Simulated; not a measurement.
# P_i (6-fold void) (−2) in a 54-atom cell of GaP (F-43m)

Wanted: the geometry of P_i (6-fold void) at charge −2 in GaP (F-43m), and the states that it brings. We take a cell of 54 host atoms with 1 P put in.

Calculated with an electronic-structure code; plane-wave PAW DFT, r2SCAN and HSE06; relaxation and single points of a defect supercell at fixed charge in a uniform background.

Report form: the programs' logs are mostly left out.

In doubt: the hybrid run may have settled on a false gap or state (step 4), so the values of those runs are not to be relied on.

## 1. The starting structure

The cell holds 55 atoms: 27 Ga and 28 P. Its edges and angles: a = 11.565 Å, b = 11.565 Å, c = 11.565 Å, α = 60.0°, β = 60.0°, γ = 60.0°. It derives from GaP (space group F-43m). Nearest the centre at fractional (0.292, 0.792, 0.792): P55 at 0.00 Å, Ga35 at 2.26 Å, Ga31 at 2.26 Å, Ga23 at 2.26 Å, P16 at 2.26 Å, P12 at 2.26 Å, P18 at 2.26 Å, P54 at 3.54 Å. The cell carries charge −2.

Coordinates:

```xyz
55
Lattice="0.0000 8.1774 8.1774 8.1774 0.0000 8.1774 8.1774 8.1774 0.0000" Properties=species:S:1:pos:R:3 pbc="T T T"
Ga    0.0000    0.0000    0.0000
P     4.0887    4.0887    4.0887
Ga    2.7258    2.7258    0.0000
P     6.8145    6.8145    4.0887
Ga    5.4517    5.4517    0.0000
P     9.5404    9.5404    4.0887
Ga    2.7258    0.0000    2.7258
P     6.8145    4.0887    6.8145
Ga    5.4516    2.7258    2.7258
P     9.5403    6.8145    6.8145
Ga    8.1774    5.4517    2.7258
P    12.2662    9.5404    6.8145
Ga    5.4517    0.0000    5.4517
P     9.5404    4.0887    9.5404
Ga    8.1774    2.7258    5.4517
P    12.2662    6.8145    9.5404
Ga   10.9033    5.4517    5.4517
P    14.9920    9.5404    9.5404
Ga    0.0000    2.7258    2.7258
P     4.0887    6.8145    6.8145
Ga    2.7258    5.4516    2.7258
P     6.8145    9.5403    6.8145
Ga    5.4517    8.1774    2.7258
P     9.5404   12.2662    6.8145
Ga    2.7258    2.7258    5.4516
P     6.8145    6.8145    9.5403
Ga    5.4516    5.4516    5.4516
P     9.5403    9.5403    9.5403
Ga    8.1774    8.1774    5.4516
P    12.2662   12.2662    9.5403
Ga    5.4517    2.7258    8.1774
P     9.5404    6.8145   12.2662
Ga    8.1774    5.4516    8.1774
P    12.2662    9.5403   12.2662
Ga   10.9033    8.1774    8.1774
P    14.9920   12.2662   12.2662
Ga    0.0000    5.4517    5.4517
P     4.0887    9.5404    9.5404
Ga    2.7258    8.1774    5.4517
P     6.8145   12.2662    9.5404
Ga    5.4517   10.9033    5.4517
P     9.5404   14.9920    9.5404
Ga    2.7258    5.4517    8.1774
P     6.8145    9.5404   12.2662
Ga    5.4516    8.1774    8.1774
P     9.5403   12.2662   12.2662
Ga    8.1774   10.9033    8.1774
P    12.2662   14.9920   12.2662
Ga    5.4517    5.4517   10.9033
P     9.5404    9.5404   14.9920
Ga    8.1774    8.1774   10.9033
P    12.2662   12.2662   14.9920
Ga   10.9033   10.9033   10.9033
P    14.9920   14.9920   14.9920
P    12.9477    8.8589    8.8589
```

The host's dielectric constants go in as inputs: 10.68 for the electrons alone, 12.72 with the ions, computed on the host (DFPT, PBEsol).

The cell's shortest repeat is 11.6 Å.

The run is spin-polarised, with the moment locked to 1 μB.

## 2. Relaxing the atoms, r2SCAN

Each atom starts 0.05 Å or so off its site in a random direction: a symmetric start keeps its symmetry, and would miss off-centre moves and Jahn–Teller distortions. Forces are taken on a 2×2×2 shifted mesh. The cell holds 2 electrons more than the neutral one, with a uniform background that keeps it neutral on the whole. The electron count is odd, so at least one spin is unpaired; this run locks the moment at 1 μB.

qm2_M1.relax/input.yaml

```yaml
crystal:
  lattice:
    - [0.0, 2.7258125, 2.7258125]
    - [2.7258125, 0.0, 2.7258125]
    - [2.7258125, 2.7258125, 0.0]
  atoms:
    - { symbol: Ga, position: [0.0, 0.0, 0.0] }
    - { symbol: P, position: [0.75, 0.75, 0.75] }
  supercell: [3, 3, 3]
  defects:
    - { interstitial: { symbol: P, position: [0.291667, 0.791667, 0.791667] } }
total_charge: -2
basis:
  ecutwfc: 500
  xc_grid: 2
hamiltonian:
  xc: r2scan
  pseudopotentials: { kind: paw, paw: { folder: soft_1 } }
kpoints:
  mp_grid: { grid: [2, 2, 2], shift: [0.5, 0.5, 0.5] }
magnetization:
  spin_polarized: true
  initial_magnetization: 1
  spin_locking: { lock_magnetization: hard }
scf:
  occupations: { method: fixed }
  max_iter: 100
output:
  forces: true
  charged_corrections:
    epsilon: 10.68
    static_epsilon: 12.72
    defect_position: [0.291667, 0.791667, 0.791667]
relax:
  f_tol: 0.02
  max_steps: 60
  random_displacement: { amplitude: 0.05, seed: 3858 }
checkpoint:
  write: "../qm2_M1.relax.run"
  compress: false
  write_wavefunctions: true
  write_every: 100000
```

Run with:

```bash
dft run input.yaml --threads 32 --pin off --max-ram 84787MiB --backend cuda --events-out ev --progress --plain --runs-dir out --max-vram 78GiB
```

The job ended after 35 s (1 × NVIDIA GB200 with 32 threads of Arm Neoverse V2, shared host; peak memory 5.1 GiB).

Relaxation path:

```tsv
step	energy less that of the first step (eV)	largest force component (eV/Å)
1	0.0000	2.6779
2	-1.4246	1.5728
3	-2.0310	0.7058
4	-2.3075	1.0276
5	-2.6607	1.2745
6	-2.9857	1.2782
7	-3.2495	0.4494
8	-3.3004	0.3104
9	-3.3254	0.2981
10	-3.3498	0.2364
11	-3.3588	0.1366
12	-3.3637	0.1325
13	-3.3659	0.0280
14	-3.3663	0.0048
```

The atoms that moved most (Å, from the sites as typed, ahead of the random displacement, the mean shift of all atoms taken out):

```tsv
atom	dx	dy	dz	length
P18	0.863	0.570	-0.495	1.147
P55	1.114	0.098	0.167	1.131
Ga31	-0.348	-0.004	-0.074	0.356
Ga1	0.253	-0.023	-0.060	0.261
P12	-0.209	-0.025	-0.140	0.252
Ga23	-0.156	-0.071	0.103	0.200
P50	0.116	-0.013	-0.132	0.176
Ga19	0.085	0.050	0.122	0.157
```

The largest force component ends at 0.0048 eV/Å, within the tolerance of 0.02 eV/Å. The energy fell by 3.37 eV, counted from the randomly displaced start.

Neighbours of P55 at the end:

```tsv
atom	distance (Å)
P18	2.132
Ga23	2.234
Ga31	2.287
Ga1	2.820
P16	2.949
P12	3.140
P54	3.163
Ga35	3.436
```

## 3. Levels and charges at this geometry

This run also reports how far each state near the gap is spread, and the spin density at the nuclei.

qm2_M1.semi/input.yaml

```yaml
crystal:
  checkpoint: "../qm2_M1.relax.run"
  host: checkpoint
total_charge: -2
basis:
  ecutwfc: 500
  xc_grid: 2
hamiltonian:
  xc: r2scan
  pseudopotentials: { kind: paw, paw: { folder: soft_1 } }
kpoints:
  mp_grid: { grid: [2, 2, 2], shift: [0.5, 0.5, 0.5] }
magnetization:
  spin_polarized: true
  initial_magnetization: 1
  spin_locking: { lock_magnetization: hard }
scf:
  occupations: { method: fixed }
  max_iter: 100
output:
  forces: true
  charged_corrections:
    epsilon: 10.68
    static_epsilon: 12.72
    defect_position: [0.291667, 0.791667, 0.791667]
  eigenvalues: true
  eigenstates: { localisation: true }
  efg: {}
checkpoint:
  read: "../qm2_M1.relax.run"
  write: "../qm2_M1.semi.run"
  compress: false
  write_wavefunctions: false
  write_every: 100000
```

It took 7.4 s on 1 × NVIDIA GB200 with 32 threads; peak memory 3.1 GiB.

From eigenstates.tsv, first k-point; energies on the run's zero. The participation number counts the atoms that a state is spread over, of 55; bands count from 0.

```tsv
spin	band	energy (eV)	occupation	participation	largest share on	share
down	240	6.282	1.00	44.8	P38	0.04
down	241	6.618	1.00	16.8	P55	0.14
down	242	6.825	1.00	43.3	P18	0.04
down	243	6.891	1.00	41.1	P18	0.05
down	244	7.222	1.00	10.4	P55	0.24
down	245	7.572	1.00	9.1	P18	0.24
down	246	9.049	0.00	49.4	Ga53	0.03
down	247	9.112	0.00	53.7	Ga1	0.03
down	248	9.184	0.00	52.1	Ga7	0.03
down	249	9.244	0.00	49.8	Ga19	0.03
down	250	9.379	0.00	49.2	P32	0.03
up	241	6.604	1.00	16.6	P55	0.14
up	242	6.816	1.00	43.3	P18	0.04
up	243	6.880	1.00	41.3	P18	0.05
up	244	7.206	1.00	10.4	P55	0.24
up	245	7.548	1.00	9.1	P18	0.24
up	246	8.993	1.00	49.1	Ga53	0.03
up	247	9.078	0.00	53.7	Ga1	0.03
up	248	9.147	0.00	51.8	Ga7	0.03
up	249	9.203	0.00	49.6	Ga13	0.03
up	250	9.336	0.00	50.0	P12	0.03
up	251	9.377	0.00	49.1	P52	0.03
```

The largest moments in the atoms' spheres: Ga35 0.01, Ga47 0.01, P6 0.01, Ga53 0.01, P12 0.01, Ga17 0.01 μB.

Isotropic hyperfine couplings from the contact spin densities (Fermi contact term with core polarisation, no dipolar part), the largest:

```tsv
atom	isotope	distance from the centre (Å)	contact spin density (e/Å³)	A (MHz)
Ga17	69Ga	5.24	0.944	150.5
Ga35	69Ga	2.33	0.848	135.2
Ga53	69Ga	3.59	0.845	134.7
Ga47	69Ga	5.26	0.820	130.8
Ga31	69Ga	2.20	0.803	128.0
Ga13	69Ga	3.49	0.779	124.2
Ga45	69Ga	7.53	0.719	114.7
Ga51	69Ga	5.27	0.707	112.8
Ga11	69Ga	5.22	0.690	110.0
Ga15	69Ga	5.16	0.676	107.8
```

## 4. Levels and charges at this geometry, HSE06

Exact exchange opens the gap and lessens the self-interaction that spreads bound carriers; this run is a single point, since a relaxation would cost many times more. This run also reports how far each state near the gap is spread, and the spin density at the nuclei.

qm2_M1.hybm/input.yaml, as its differences from qm2_M1.semi/input.yaml of step 3:

```diff
@@ -5,6 +5,6 @@
 basis:
-  ecutwfc: 500
+  ecutwfc: 420
   xc_grid: 2
 hamiltonian:
-  xc: r2scan
+  xc: hse06
   pseudopotentials: { kind: paw, paw: { folder: soft_1 } }
@@ -29,4 +29,3 @@
 checkpoint:
-  read: "../qm2_M1.relax.run"
-  write: "../qm2_M1.semi.run"
+  write: "../qm2_M1.hybm.run"
   compress: false
```

Run time: 49 s. Hardware: 1 × NVIDIA GB200 with 32 threads; peak memory 5.3 GiB; 5.9 min of CPU time.

Under HSE06 at a 2×2×2 shifted mesh the largest force component on this structure is 0.10 eV/Å, so it isn't at rest in these settings.

Under HSE06 at the first k-point of a 2×2×2 shifted mesh, the highest filled state is spin up, spread over 48 of 55 atoms, and the lowest empty one, 0.08 eV above it, is spin up, spread over 53 of 55 atoms.

The largest moments in the atoms' spheres: Ga47 0.01, Ga53 0.01, Ga17 0.01, Ga45 0.01, Ga51 0.01, Ga35 0.01 μB.

Isotropic hyperfine couplings from the contact spin densities (Fermi contact term with core polarisation, no dipolar part), the largest:

```tsv
atom	isotope	distance from the centre (Å)	contact spin density (e/Å³)	A (MHz)
Ga17	69Ga	5.24	0.858	136.7
Ga53	69Ga	3.59	0.759	121.1
Ga47	69Ga	5.26	0.739	117.8
P22	31P	6.51	0.401	107.6
Ga31	69Ga	2.20	0.637	101.6
```

From the caveats of place-levels on the HSE06 run of this state at a 2×2×2 shifted mesh, each cut to its opening words:

- charge −2 (1 μB): how wide its charge is, is not read beside other atoms or cores, and a band state would take no correction
- charge −2 (1 μB): a band-filling correction moves a carrier to the host's band edge, which changes its energy by -0.440 eV
- charge −2 (1 μB): its alignment with the host at atomic sites is doubtful: the mean over the far sites moves by +0.0655 eV from their farther parts to their nearer, more than [...]
- charge −2 (1 μB): the far atoms show a dipole or second moment of the defect's charge, for which the correction takes or leaves out 0.254 eV: further moments aren't read, and [...]
- charge −2 (1 μB): flagged: frontier gap under zero transfer term shift
- charge −2 (1 μB): flagged: stability check not made

## 5. What came out

| Property | Result |
| --- | --- |
| charge | −2 |
| total moment | 1.00 μB, locked in the input |
| energy gained in the first finished relaxation of this state as set up | 3.37 eV, from the start as set up |
| largest displacement from the places given at the start (r2SCAN) | 1.15 Å |
| neighbours of P55 (r2SCAN) | P 2.13, Ga 2.23, Ga 2.29, Ga 2.82, P 2.95, P 3.14, P 3.16 Å |
| states at the filling edge (r2SCAN, 2×2×2 shifted mesh) | highest filled above lowest empty |
| largest moment in an atom's sphere (r2SCAN, 2×2×2 shifted mesh) | 0.01 μB on Ga35, 2.3 Å from the centre; 3 others come within a tenth of that |
| highest filled state at the first k-point (HSE06, 2×2×2 shifted mesh) | spin up, spread over 48 of 55 atoms |
| lowest empty state at the first k-point (HSE06, 2×2×2 shifted mesh) | 0.08 eV above it, spin up, spread over 53 of 55 atoms |
| largest moment in an atom's sphere (HSE06, 2×2×2 shifted mesh) | 0.01 μB on Ga47, 5.3 Å from the centre |

What this shows: At charge −2 the cell relaxes by 3.37 eV from its start (a figure that depends in part on that start) in its first finished relaxation; after the last one (r2SCAN) atoms stand up to 1.15 Å from the places given at the start; at the first k-point (HSE06, 2×2×2 shifted mesh) the highest filled state is spread over 48 of 55 atoms and the lowest empty one lies 0.08 eV above it. place-levels (HSE06) holds charge −2 at 1 μB, and puts (−1/−2) at 2.34 eV (with band filling) and (−2/−3) at 2.35 eV (with band filling) above the valence top, with a gap of 2.29 eV. The energy fell by 3.366 eV from the randomly displaced start; against the sites as typed, P18 ends farthest off, by 1.15 Å, once the mean shift is taken out. P55 ends 1.13 Å from where it was put, so the defect's name tells the start alone. Under r2SCAN at a 2×2×2 shifted mesh, the highest filled level lies above the lowest empty one, over k-points or spin channels, which fixed occupations don't describe. Under r2SCAN at a 2×2×2 shifted mesh, the place-levels run that reads this state adds a band-filling term of -0.51 eV, which it does where it finds carriers beyond a band edge of the host. Under r2SCAN the spin or a carrier reads as spread out; as far as it is, those hyperfine couplings shrink as the cell grows and aren't those of a centre alone. Under HSE06 at a 2×2×2 shifted mesh, the place-levels run that reads this state adds a band-filling term of -0.44 eV, which it does where it finds carriers beyond a band edge of the host. Under HSE06 the spin or a carrier reads as spread out; as far as it is, those hyperfine couplings shrink as the cell grows and aren't those of a centre alone. Keep in mind (r2SCAN results): r2SCAN makes the gap too small and tends to spread out bound carriers.

[Logs are printed without paths, hosts, clocks, repeated set-up lines and the standing remarks that a program may print on its own settings, such as how far it seeks lower states.]

[Hosts, paths, dates, database ids (printed as entryN), source tags and the programs' standing remarks are cut or masked in the printed files.]

[A defect's name tells the site on which it was built; relaxed atoms can leave that site.]

[For some hosts the program warned that the k-mesh of the response run may be too coarse for force constants and the static dielectric constant; such warnings are not shown here.]
